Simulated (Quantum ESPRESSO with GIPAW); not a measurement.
# 91Zr shielding of ZrO2 under strain

GIPAW runs (PBEsol, plane-wave PAW from pslibrary 1.0.0 recipes, cutoffs 55 and 330 Ry, one 5×5×4 mesh for all shielding runs; Quantum ESPRESSO with GIPAW, a patched development version; no spin-orbit coupling, no macroscopic shape term) on ZrO2, space group P4_2/nmc before straining. The cell below is strained along the z axis of the cell given, with the other two held, and the atoms are relaxed in pw.x at each strain, zero included.

```
CELL_PARAMETERS angstrom
3.59610 0.00000 0.00000
0.00000 3.59610 0.00000
0.00000 0.00000 5.17700
ATOMIC_POSITIONS crystal
Zr 0.50000 0.50000 0.50000
Zr 0.00000 0.00000 0.00000
O 0.50000 0.00000 0.79911
O 0.50000 0.00000 0.29911
O 0.00000 0.50000 0.70089
O 0.00000 0.50000 0.20089
```

The cell is an entry of the Crystallography Open Database; it need not be the form that is stable at ambient conditions.

The bonds are those of Zr (atom 1; ZrO8). One row is withheld.

```csv
strain (%),mean bond (Å),σ_iso Zr (ppm),σ_iso O (ppm),span Zr (ppm)
-2,2.2074,1712.43,-184.23,136.6
-1.5,2.2118,1701.92,-184.38,145.3
-1,2.2161,1691.24,-184.67,154.1
0,2.2250,1669.53,-185.65,172.4
+0.5,2.2295,?,?,?
+1,2.2340,1648.23,-187.30,189.9
+2,2.2432,1627.04,-189.43,207.6
```

**Task.** Fit σ_iso of Zr against strain, judge whether a straight line is enough, and predict the withheld row at +0.5 %.

1. With n = 6: Σx = -1.500, Σy = 10050.39, Σx² = 12.2500, Σxy = -2766.670.

2. Slope b = (nΣxy − ΣxΣy)/(nΣx² − (Σx)²) = -21.40 ppm per %, intercept a = (Σy − bΣx)/n = 1669.72 ppm.

3. Residuals (run less line), in the order of the table: -0.08, +0.11, +0.13, -0.19, -0.09, +0.12 ppm. They show no clear bend at this precision, so the line is kept.

4. At +0.5 % (inside the fitted range) the line gives 1659.02 ppm.

5. The run gives:

```csv
strain (%),mean bond (Å),σ_iso Zr (ppm),σ_iso O (ppm),span Zr (ppm)
+0.5,2.2295,1659.14,-186.49,180.5
```

Prediction less run: the line misses by -0.12 ppm. Stretching by 1 % deshields Zr by about 21 ppm, or 24 ppm for 0.01 Å of mean bond length. The shift moves the opposite way, scaled by the slope of a reference line. Over the table σ of O goes from -184.23 to -189.43 ppm. Zero strain is the database's lattice with relaxed atoms, not this functional's rest cell, and neither cutoff nor mesh was tested for the slopes. The omitted shape term, common to all sites, changes with strain too. This build of gipaw.x prints that it is not audited and that its numbers are no references by themselves. The relaxations ran on cheaper settings and stop at small residual forces, which adds noise that small residuals can't be told from. 91Zr is quadrupolar, so a real line also moves with the field gradient, which is not computed here. pw.x warned of eigenvalues not converged in some cycles of these runs, which then met the threshold.

Measured cost of this study's runs, whether or not they are used above (PBEsol, ZrO2, 6 atoms), all on 4 MPI ranks of Arm Neoverse V2, shared host:

| program | run | k-mesh | cutoff | runs | wall time |
| --- | --- | --- | --- | --- | --- |
| Quantum ESPRESSO's pw.x | SCF | 5×5×4 | 55 Ry | 8 | 37 to 59 s each |
| Quantum ESPRESSO's pw.x | relaxation of atoms | 5×5×3 | 50 Ry | 1 | 67 s |
| Quantum ESPRESSO's gipaw.x | NMR shieldings | 5×5×4 | 55 Ry | 7 | 3.5 to 3.9 min each |
| Quantum ESPRESSO's pw.x | relaxation of atoms | 5×5×4 | 50 Ry | 6 | 75 to 99 s each |

Each time is that of one step. Some steps read the files of earlier runs, which need not all be listed here.

[Banner, clock, file and message-heading lines were taken out of the pw.x and gipaw.x logs.]

[Logs are printed without paths, hosts, clocks, repeated set-up lines and the standing remarks that a program may print on its own settings, such as how far it seeks lower states.]

[Hosts, paths, dates, database ids (printed as entryN), source tags and the programs' standing remarks are cut or masked in the printed files.]

[This study's Quantum ESPRESSO runs used a patched development version (8.0dev).]
